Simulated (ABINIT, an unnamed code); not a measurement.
# Sr2GaSbO6 (Fm-3m): G0W0 with ABINIT, start to end, part 2 of 3

Wanted: ground state, empty states, screening and self-energy for Sr2GaSbO6 (Fm-3m).

ABINIT 10.8.3; LDA and many-body steps on it, plane waves. Known limits of the many-body steps: not at the basis limit; no spin-orbit coupling; coarse k mesh.

So far. Step 2 (Ground state): The gap is direct, at Γ.

## 3. Bands along the symmetry lines

Level of this step: DFT, LDA, plane waves, norm-conserving pseudopotentials (ABINIT).

Levels along a band path, at the cheap level, show where the edges lie and whether the meshes to come will hold them.

run.abi

```
acell 3*1.0 Angstrom
rprim 
  -0.000000000000 3.988719000000 3.988719000000
  3.988719000000 0.000000000000 3.988719000000
  3.988719000000 3.988719000000 0.000000000000
ntypat 4
znucl 38 31 51 8
natom 10
typat 1 1 2 3 4 4 4 4 4 4
xred 
  0.250000000000 0.250000000000 0.250000000000
  0.750000000000 0.750000000000 0.750000000000
  0.000000000000 0.000000000000 0.000000000000
  0.500000000000 0.500000000000 0.500000000000
  0.749888000000 0.250112000000 0.749888000000
  0.250112000000 0.250112000000 0.749888000000
  0.749888000000 0.749888000000 0.250112000000
  0.749888000000 0.250112000000 0.250112000000
  0.250112000000 0.749888000000 0.250112000000
  0.250112000000 0.749888000000 0.749888000000
pp_dirpath "pseudos"
pseudos "Sr.upf, Ga.upf, Sb.upf, O.upf"
ecut 45
iscf -2
irdden 1
kptopt 0
nkpt 26
kpt 
  0.00000000 0.00000000 0.00000000
  0.12500000 0.00000000 0.12500000
  0.25000000 0.00000000 0.25000000
  0.37500000 0.00000000 0.37500000
  0.50000000 0.00000000 0.50000000
  0.53125000 0.06250000 0.53125000
  0.56250000 0.12500000 0.56250000
  0.59375000 0.18750000 0.59375000
  0.62500000 0.25000000 0.62500000
  0.37500000 0.37500000 0.75000000
  0.28125000 0.28125000 0.56250000
  0.18750000 0.18750000 0.37500000
  0.09375000 0.09375000 0.18750000
  0.00000000 0.00000000 0.00000000
  0.12500000 0.12500000 0.12500000
  0.25000000 0.25000000 0.25000000
  0.37500000 0.37500000 0.37500000
  0.50000000 0.50000000 0.50000000
  0.50000000 0.43750000 0.56250000
  0.50000000 0.37500000 0.62500000
  0.50000000 0.31250000 0.68750000
  0.50000000 0.25000000 0.75000000
  0.50000000 0.18750000 0.68750000
  0.50000000 0.12500000 0.62500000
  0.50000000 0.06250000 0.56250000
  0.50000000 0.00000000 0.50000000
istwfk *1
nband 57
nbdbuf 2
tolwfr 1e-08
nstep 40
prtwf 0
prtvol 0
indata_prefix "in"
outdata_prefix "out"
tmpdata_prefix "tmp"
```

On the command line:

```bash
$ OMP_NUM_THREADS=1 mpirun -n 4 abinit run.abi > log
```

Numbers of over 12 decimals in the logs are rounded to 6 here.

The log of the run:

```text
.Version 10.8.3 of ABINIT. v10.8.2 released Aug 2026.

 Symmetries : space group Fm -3 m (#225); Bravais cF (face-center cubic)
[... echo of the input left out ...]
== DATASET  1 ==================================================================
-   mpi_nproc: 4, omp_nthreads: 1 (-1 if OMP is not activated)

--- !DatasetInfo
iteration_state: {dtset: 1, }
dimensions: {natom: 10, nkpt: 26, mband: 57, nsppol: 1, nspinor: 1, nspden: 1, mpw: 12392, }
cutoff_energies: {ecut:  45.0, pawecutdg:  -1.0, }
electrons: {nelect:   1.00000000E+02, charge:   0.00000000E+00, occopt:   1.00000000E+00, tsmear:   1.00000000E-02, }

 Real(R)+Recip(G) space primitive vectors, cartesian coordinates (Bohr,Bohr^-1):
 R(1)=  0.0000000  7.5375865  7.5375865  G(1)= -0.0663342  0.0663342  0.0663342
 R(2)=  7.5375865  0.0000000  7.5375865  G(2)=  0.0663342 -0.0663342  0.0663342
 R(3)=  7.5375865  7.5375865  0.0000000  G(3)=  0.0663342  0.0663342 -0.0663342
 Unit cell volume ucvol=  8.5649912E+02 bohr^3
 Angles (23,13,12)=  6.00000000E+01  6.00000000E+01  6.00000000E+01 degrees

 getcut: wavevector=  0.0000  0.0000  0.0000  ngfft=  72  72  72
         ecut(hartree)=     45.000   => boxcut(ratio)=   2.23673

 getcut : COMMENT -
  Note that boxcut > 2.2 ; recall that boxcut=Gcut(box)/Gcut(sphere) = 2
  is sufficient for exact treatment of convolution.
  Such a large boxcut is a waste : you could raise ecut
  e.g. ecut=   56.283376 Hartrees makes boxcut=2

--- Pseudopotential description ------------------------------------------------
- Sr Generated using ONCVPSP code by D. R. Hamann
- 38.00000  10.00000  180309                  znucl, zion, pspdat
12 -1012 2 -1 1812                            pspcod,pspxc,lmax,lloc,mmax
     nproj     2     2     2
  pspatm : epsatm=   12.22067766
         --- l  ekb(1:nproj) -->
             0   10.067142    1.054393
             1    7.520551    1.675795
             2    4.085003    0.971115
 pspatm: atomic psp has been read  and splines computed

- Ga Generated using ONCVPSP code by D. R. Hamann
- 31.00000  21.00000  180309                  znucl, zion, pspdat
12 -1012 2 -1 1858                            pspcod,pspxc,lmax,lloc,mmax
     nproj     2     2     2
  pspatm : epsatm=   21.89818218
         --- l  ekb(1:nproj) -->
[...]
pspatm: atomic psp has been read  and splines computed

- Sb Generated using ONCVPSP code by D. R. Hamann
- 51.00000  23.00000  180309                  znucl, zion, pspdat
12 -1012 2 -1 1416                            pspcod,pspxc,lmax,lloc,mmax
     nproj     2     2     2
  pspatm : epsatm=   28.31692806
         --- l  ekb(1:nproj) -->
[...]
pspatm: atomic psp has been read  and splines computed

- O Generated using ONCVPSP code by D. R. Hamann
-  8.00000   6.00000  201201                  znucl, zion, pspdat
12 -1012 2 -1 926                             pspcod,pspxc,lmax,lloc,mmax
[...]
1.9486E-01  2.3453E-01  4.0213E-01  4.9590E-01  4.9670E-01  5.0265E-01
[...]
--- !ResultsGS
iteration_state: {dtset: 1, }
comment   : Summary of ground state results
lattice_vectors:
- [ -0.0000000,   7.5375865,   7.5375865, ]
- [  7.5375865,   0.0000000,   7.5375865, ]
- [  7.5375865,   7.5375865,   0.0000000, ]
lattice_lengths: [  10.65976,   10.65976,   10.65976, ]
lattice_angles: [ 60.000,  60.000,  60.000, ] # degrees, (23, 13, 12)
lattice_volume:   8.5649912E+02
convergence: {deltae:  0.000E+00, res2:  0.000E+00, residm:  9.989E-09, diffor:  0.000E+00, }
etotal    :  -6.68807543E+02
entropy   :   0.00000000E+00
fermie    :   2.37422141E-01
cartesian_stress_tensor: null
pressure_GPa: null
xred      :
- [  2.5000E-01,   2.5000E-01,   2.5000E-01, Sr]
- [  7.5000E-01,   7.5000E-01,   7.5000E-01, Sr]
- [  0.0000E+00,   0.0000E+00,   0.0000E+00, Ga]
- [  5.0000E-01,   5.0000E-01,   5.0000E-01, Sb]
- [  7.4989E-01,   2.5011E-01,   7.4989E-01,  O]
- [  2.5011E-01,   2.5011E-01,   7.4989E-01,  O]
- [  7.4989E-01,   7.4989E-01,   2.5011E-01,  O]
- [  7.4989E-01,   2.5011E-01,   2.5011E-01,  O]
- [  2.5011E-01,   7.4989E-01,   2.5011E-01,  O]
- [  2.5011E-01,   7.4989E-01,   7.4989E-01,  O]
cartesian_forces: null
force_length_stats: {min: null, max: null, mean: null, }

 Integrated electronic density in atomic spheres:
 ------------------------------------------------
 Atom  Sphere_radius  Integrated_density
[...]
================================================================================

 ----iterations are completed or convergence reached----

 Mean square residual over all n,k,spin=   53.963E-10; max=  99.891E-10
 reduced coordinates (array xred) for   10 atoms
[...]
0.250112000000      0.749888000000      0.250112000000
       0.250112000000      0.749888000000      0.749888000000

 cartesian coordinates (angstrom) at end:
    1      1.994360     1.994360     1.994360
    2      5.983079     5.983079     5.983079
    3      0.000000     0.000000     0.000000
[...]
9      3.988719     1.995253     3.988719
   10      5.982185     3.988719     3.988719
 length scales=  1.889726125908  1.889726125908  1.889726125908 bohr
              =  1.000000000000  1.000000000000  1.000000000000 angstroms
 prteigrs : about to open file out_EIG
 Eigenvalues (hartree) for nkpt=  26  k points:
 kpt#   1, nband= 57, wtk=  1.00000, kpt=  0.0000  0.0000  0.0000 (reduced coord)
[...]
kpt#   2, nband= 57, wtk=  1.00000, kpt=  0.1250  0.0000  0.1250 (reduced coord)
[...]
kpt#   3, nband= 57, wtk=  1.00000, kpt=  0.2500  0.0000  0.2500 (reduced coord)
[...]
kpt#  25, nband= 57, wtk=  1.00000, kpt=  0.5000  0.0625  0.5625 (reduced coord)
[...]
0.52558
 kpt#  26, nband= 57, wtk=  1.00000, kpt=  0.5000  0.0000  0.5000 (reduced coord)
[...]
0.16599    0.16851    0.17302    0.17302    0.18628    0.18628    0.19171    0.19171
   0.19486    0.23453    0.40213    0.49590    0.49670    0.50265    0.52362    0.52798
   0.52837

== END DATASET(S) ==============================================================
================================================================================

 -outvars: echo values of variables after computation  --------
            nband          57
             nkpt          26
          spgroup         225
 [... the other variables as echoed above ...]

 Calculation completed.
```

This step gave:

```yaml
gap: 0.5595 eV
k_of_the_valence_top: 0, 0, 0
k_of_the_conduction_bottom: 0, 0, 0
least_direct_gap: 0.5595 eV
```

The gap is 0.559 eV, as in the run before at this level.

Electronic bands along the path, in eV, zero at the top of the highest filled band:

```csv
point,band 47,band 48,band 49,band 50,band 51,band 52,band 53,band 54
Γ,-0.82,0.00,0.00,0.00,0.56,5.26,5.26,5.51
halfway,-1.01,-0.70,-0.70,-0.04,2.52,6.09,6.15,6.33
X,-1.24,-1.24,-1.16,-0.08,4.48,7.03,7.06,7.22
halfway,-1.24,-1.21,-1.15,-0.14,4.53,6.83,7.12,7.13
U,-1.16,-1.11,-0.97,-0.29,4.58,6.09,7.28,7.30
jump to K,-1.16,-1.11,-0.97,-0.29,4.58,6.09,7.28,7.30
halfway,-0.73,-0.58,-0.51,-0.24,2.57,5.85,6.14,6.30
Γ,-0.82,0.00,0.00,0.00,0.56,5.26,5.26,5.51
halfway,-0.82,-0.35,-0.35,-0.18,2.03,5.60,5.91,5.91
L,-0.66,-0.61,-0.61,-0.54,3.72,4.77,6.99,6.99
halfway,-0.97,-0.96,-0.54,-0.54,4.21,5.41,7.16,7.19
W,-1.21,-1.16,-0.58,-0.58,4.71,6.15,7.40,7.40
halfway,-1.23,-1.15,-1.06,-0.21,4.58,6.63,7.15,7.27
X,-1.24,-1.24,-1.16,-0.08,4.48,7.03,7.06,7.22
```

## 4. Empty states on the mesh, 2×2×2 mesh, 280 bands

The sums over transitions need many empty states on a uniform mesh; this step solves for them.

run.abi

```
acell 3*1.0 Angstrom
rprim 
  -0.000000000000 3.988719000000 3.988719000000
  3.988719000000 0.000000000000 3.988719000000
  3.988719000000 3.988719000000 0.000000000000
ntypat 4
znucl 38 31 51 8
natom 10
typat 1 1 2 3 4 4 4 4 4 4
xred 
  0.250000000000 0.250000000000 0.250000000000
  0.750000000000 0.750000000000 0.750000000000
  0.000000000000 0.000000000000 0.000000000000
  0.500000000000 0.500000000000 0.500000000000
  0.749888000000 0.250112000000 0.749888000000
  0.250112000000 0.250112000000 0.749888000000
  0.749888000000 0.749888000000 0.250112000000
  0.749888000000 0.250112000000 0.250112000000
  0.250112000000 0.749888000000 0.250112000000
  0.250112000000 0.749888000000 0.749888000000
pp_dirpath "pseudos"
pseudos "Sr.upf, Ga.upf, Sb.upf, O.upf"
ecut 45
ngkpt 2 2 2
nshiftk 1
shiftk 0 0 0
kptopt 1
chksymbreak 0
iscf -2
irdden 1
istwfk *1
nband 280
nbdbuf 24
tolwfr 1e-09
nstep 60
prtvol 0
indata_prefix "in"
outdata_prefix "out"
tmpdata_prefix "tmp"
```

The log of the run:

```text
.Version 10.8.3 of ABINIT. v10.8.2 released Aug 2026.

 Symmetries : space group Fm -3 m (#225); Bravais cF (face-center cubic)
[... echo of the input left out ...]
== DATASET  1 ==================================================================
-   mpi_nproc: 4, omp_nthreads: 1 (-1 if OMP is not activated)
-    --> not optimal distribution: autoparal keyword recommended in input file <--

--- !DatasetInfo
iteration_state: {dtset: 1, }
dimensions: {natom: 10, nkpt: 3, mband: 280, nsppol: 1, nspinor: 1, nspden: 1, mpw: 12390, }
cutoff_energies: {ecut:  45.0, pawecutdg:  -1.0, }
electrons: {nelect:   1.00000000E+02, charge:   0.00000000E+00, occopt:   1.00000000E+00, tsmear:   1.00000000E-02, }

 Real(R)+Recip(G) space primitive vectors, cartesian coordinates (Bohr,Bohr^-1):
 R(1)=  0.0000000  7.5375865  7.5375865  G(1)= -0.0663342  0.0663342  0.0663342
 R(2)=  7.5375865  0.0000000  7.5375865  G(2)=  0.0663342 -0.0663342  0.0663342
 R(3)=  7.5375865  7.5375865  0.0000000  G(3)=  0.0663342  0.0663342 -0.0663342
 Unit cell volume ucvol=  8.5649912E+02 bohr^3
 Angles (23,13,12)=  6.00000000E+01  6.00000000E+01  6.00000000E+01 degrees

 getcut: wavevector=  0.0000  0.0000  0.0000  ngfft=  72  72  72
         ecut(hartree)=     45.000   => boxcut(ratio)=   2.23673

 getcut : COMMENT -
  Note that boxcut > 2.2 ; recall that boxcut=Gcut(box)/Gcut(sphere) = 2
  is sufficient for exact treatment of convolution.
  Such a large boxcut is a waste : you could raise ecut
  e.g. ecut=   56.283376 Hartrees makes boxcut=2

--- Pseudopotential description ------------------------------------------------
- Sr Generated using ONCVPSP code by D. R. Hamann
- 38.00000  10.00000  180309                  znucl, zion, pspdat
12 -1012 2 -1 1812                            pspcod,pspxc,lmax,lloc,mmax
     nproj     2     2     2
  pspatm : epsatm=   12.22067766
         --- l  ekb(1:nproj) -->
             0   10.067142    1.054393
             1    7.520551    1.675795
             2    4.085003    0.971115
 pspatm: atomic psp has been read  and splines computed

- Ga Generated using ONCVPSP code by D. R. Hamann
- 31.00000  21.00000  180309                  znucl, zion, pspdat
12 -1012 2 -1 1858                            pspcod,pspxc,lmax,lloc,mmax
     nproj     2     2     2
  pspatm : epsatm=   21.89818218
         --- l  ekb(1:nproj) -->
[...]
pspatm: atomic psp has been read  and splines computed

- Sb Generated using ONCVPSP code by D. R. Hamann
- 51.00000  23.00000  180309                  znucl, zion, pspdat
12 -1012 2 -1 1416                            pspcod,pspxc,lmax,lloc,mmax
     nproj     2     2     2
  pspatm : epsatm=   28.31692806
         --- l  ekb(1:nproj) -->
[...]
pspatm: atomic psp has been read  and splines computed

- O Generated using ONCVPSP code by D. R. Hamann
-  8.00000   6.00000  201201                  znucl, zion, pspdat
[...]
-5.0284E+00 -4.9591E+00 -3.3058E+00 -3.3058E+00 -3.3058E+00 -3.1638E+00
 -3.1638E+00 -3.1638E+00 -9.6045E-01 -9.5865E-01 -8.1544E-01 -8.1544E-01
 -8.0782E-01 -8.0782E-01 -8.0782E-01 -4.3799E-01 -3.7224E-01 -3.7224E-01
[...]
2.9073E+00  2.9073E+00  2.9196E+00  2.9455E+00  2.9455E+00  2.9455E+00
  2.9990E+00  2.9990E+00  2.9998E+00  3.0059E+00  3.0060E+00  3.0072E+00
  3.0122E+00  3.0122E+00  3.0124E+00  3.0198E+00
 prteigrs : prtvol=0 or 1, do not print more k-points.

--- !ResultsGS
iteration_state: {dtset: 1, }
comment   : Summary of ground state results
lattice_vectors:
- [ -0.0000000,   7.5375865,   7.5375865, ]
- [  7.5375865,   0.0000000,   7.5375865, ]
- [  7.5375865,   7.5375865,   0.0000000, ]
lattice_lengths: [  10.65976,   10.65976,   10.65976, ]
lattice_angles: [ 60.000,  60.000,  60.000, ] # degrees, (23, 13, 12)
lattice_volume:   8.5649912E+02
convergence: {deltae:  0.000E+00, res2:  0.000E+00, residm:  9.950E-10, diffor:  0.000E+00, }
etotal    :  -6.68807543E+02
entropy   :   0.00000000E+00
fermie    :   2.37422141E-01
cartesian_stress_tensor: null
pressure_GPa: null
xred      :
- [  2.5000E-01,   2.5000E-01,   2.5000E-01, Sr]
- [  7.5000E-01,   7.5000E-01,   7.5000E-01, Sr]
- [  0.0000E+00,   0.0000E+00,   0.0000E+00, Ga]
- [  5.0000E-01,   5.0000E-01,   5.0000E-01, Sb]
- [  7.4989E-01,   2.5011E-01,   7.4989E-01,  O]
- [  2.5011E-01,   2.5011E-01,   7.4989E-01,  O]
- [  7.4989E-01,   7.4989E-01,   2.5011E-01,  O]
- [  7.4989E-01,   2.5011E-01,   2.5011E-01,  O]
- [  2.5011E-01,   7.4989E-01,   2.5011E-01,  O]
- [  2.5011E-01,   7.4989E-01,   7.4989E-01,  O]
cartesian_forces: null
force_length_stats: {min: null, max: null, mean: null, }

 Integrated electronic density in atomic spheres:
 ------------------------------------------------
 Atom  Sphere_radius  Integrated_density
[...]
================================================================================

 ----iterations are completed or convergence reached----

 Mean square residual over all n,k,spin=   44.918E-11; max=  99.497E-11
 reduced coordinates (array xred) for   10 atoms
[...]
0.250112000000      0.749888000000      0.250112000000
       0.250112000000      0.749888000000      0.749888000000

 cartesian coordinates (angstrom) at end:
    1      1.994360     1.994360     1.994360
    2      5.983079     5.983079     5.983079
[...]
9      3.988719     1.995253     3.988719
   10      5.982185     3.988719     3.988719
 length scales=  1.889726125908  1.889726125908  1.889726125908 bohr
              =  1.000000000000  1.000000000000  1.000000000000 angstroms
 prteigrs : about to open file out_EIG
 Eigenvalues (hartree) for nkpt=   3  k points:
 kpt#   1, nband=280, wtk=  0.12500, kpt=  0.0000  0.0000  0.0000 (reduced coord)
[...]
2.90731    2.90731    2.91959    2.94550    2.94550    2.94550    2.99902    2.99905
   2.99978    3.00590    3.00599    3.00719    3.01218    3.01224    3.01243    3.01984
 prteigrs : prtvol=0 or 1, do not print more k-points.

== END DATASET(S) ==============================================================
================================================================================

 -outvars: echo values of variables after computation  --------
            nband         280
             nkpt           3
          spgroup         225
 [... the other variables as echoed above ...]

 Calculation completed.
```

This step gave:

| Property | Result |
| --- | --- |
| gap | 0.5595 eV |
| k of the valence top | 0, 0, 0 |
| k of the conduction bottom | 0, 0, 0 |
| least direct gap | 0.5595 eV |
| k points computed | 3 |
| lowest point of the top converged band, above the valence top | 71.4421 eV |

On this mesh the gap is 0.559 eV.

## 5. Screening, 2×2×2 mesh, 256 bands, screening to 176.9 eV

The RPA dielectric matrix is built and inverted for each q.

This step: RPA screening on LDA, plane waves, norm-conserving pseudopotentials.

Changes to run.abi since step 4:

```diff
@@ -28,10 +28,11 @@
 chksymbreak 0
-iscf -2
-irdden 1
 istwfk *1
-nband 280
-nbdbuf 24
-tolwfr 1e-09
-nstep 60
-prtvol 0
+occopt 1
+irdwfk 1
+optdriver 3
+nband 256
+ecuteps 6.5
+inclvkb 2
+awtr 1
+symchi 1
 indata_prefix "in"
```

The log of the run:

```text
.Version 10.8.3 of ABINIT. v10.8.2 released Aug 2026.

 Symmetries : space group Fm -3 m (#225); Bravais cF (face-center cubic)
[... echo of the input left out ...]
== DATASET  1 ==================================================================
-   mpi_nproc: 4, omp_nthreads: 1 (-1 if OMP is not activated)

--- !DatasetInfo
iteration_state: {dtset: 1, }
dimensions: {natom: 10, nkpt: 3, mband: 256, nsppol: 1, nspinor: 1, nspden: 1, mpw: 12390, }
cutoff_energies: {ecut:  45.0, pawecutdg:  -1.0, }
electrons: {nelect:   1.00000000E+02, charge:   0.00000000E+00, occopt:   1.00000000E+00, tsmear:   1.00000000E-02, }

 SCREENING: Calculation of the susceptibility and dielectric matrices

 Based on a program developped by R.W. Godby, V. Olevano, G. Onida, and L. Reining.
 Incorporated in ABINIT by V. Olevano, G.-M. Rignanese, and M. Torrent.
.Using double precision arithmetic ; gwpc =  8

[... cell and pseudopotentials left out ...]
--------------------------------------------------------------------------------

 ==== K-mesh for the wavefunctions ====
 Number of points in the irreducible wedge :     3
[... list of points left out ...]
 Together with 48 symmetry operations and time-reversal symmetry
 yields     8 points in the full Brillouin Zone.

 ==== Q-mesh for the screening function ====
 Number of points in the irreducible wedge :     3
[... list of points left out ...]
 Together with 48 symmetry operations and time-reversal symmetry
 yields     8 points in the full Brillouin Zone.

 setmesh: FFT mesh size selected  =    45x   45x   45
          total number of points  =        91125

 vcoul_init : cutoff-mode = AUXILIARY_FUNCTION
 q-points for optical limit:   1
     1)      0.000010    0.000020    0.000030

- screening: taking advantage of time-reversal symmetry
- Maximum band index for partially occupied states nbvw = 50
- Remaining bands to be divided among processors   nbcw = 206
- Number of bands treated by each node ~51

 Number of electrons calculated from density =  100.0000; Expected =  100.0000
 average of density, n =  0.116754
 r_s =    1.2692
 omega_plasma =   32.9604 [eV]

 calculating chi0 at frequencies [eV] :
  1    0.000000E+00    0.000000E+00
  2    0.000000E+00    3.296037E+01

--------------------------------------------------------------------------------
  q-point number  1        q = ( 0.000000, 0.000000, 0.000000) [r.l.u.]
--------------------------------------------------------------------------------
[... chi0 elements left out ...]
 For q-point:  0.000010 0.000020 0.000030
  dielectric constant =   9.4408
  dielectric constant without local fields =  10.0799

  Average fulfillment of the sum rule on Im[epsilon] for q-point    1 :     55.62  [%]
[... wings left out ...]
  q-point number  2        q = ( 0.500000, 0.000000, 0.000000) [r.l.u.]
--------------------------------------------------------------------------------
[... chi0 elements left out ...]
  Average fulfillment of the sum rule on Im[epsilon] for q-point    2 :     59.90  [%]

 [... 1 further q-points ...]
```

Numbers from this step:

```
ε∞ with local fields, on this mesh, along the program's q direction : 9.441
the same without local fields                                       : 10.08
plasma frequency                                                    : 32.96 eV
plane waves in the screening matrix                                 : 645
```

Local fields lower ε∞ by 6 %. On a Γ-centred mesh this coarse the value itself is usually too large, while a short band sum pulls it down.

(Continued in part 3 of 3.)

[Paths, hosts, dates, memory and timing lines, banners, echoed tables and standing remarks are left out of the program output.]

[Logs are printed without paths, hosts, clocks, repeated set-up lines and the standing remarks that a program may print on its own settings, such as how far it seeks lower states.]

[Runs of the session that timed out or met a known fault of the program may be left out.]

[Hosts, paths, dates, database ids (printed as entryN), source tags and the programs' standing remarks are cut or masked in the printed files.]

[G0W0 gaps are taken among the corrected bands and points alone; a level outside them can change the order at an edge.]

[Where the unnamed code stands beside ABINIT at settings called matched, ABINIT's density can come from a denser mesh and the files from another edition; pairs whose starting gaps differed by over 0.03 eV were left out, so agreement reads better than it is.]
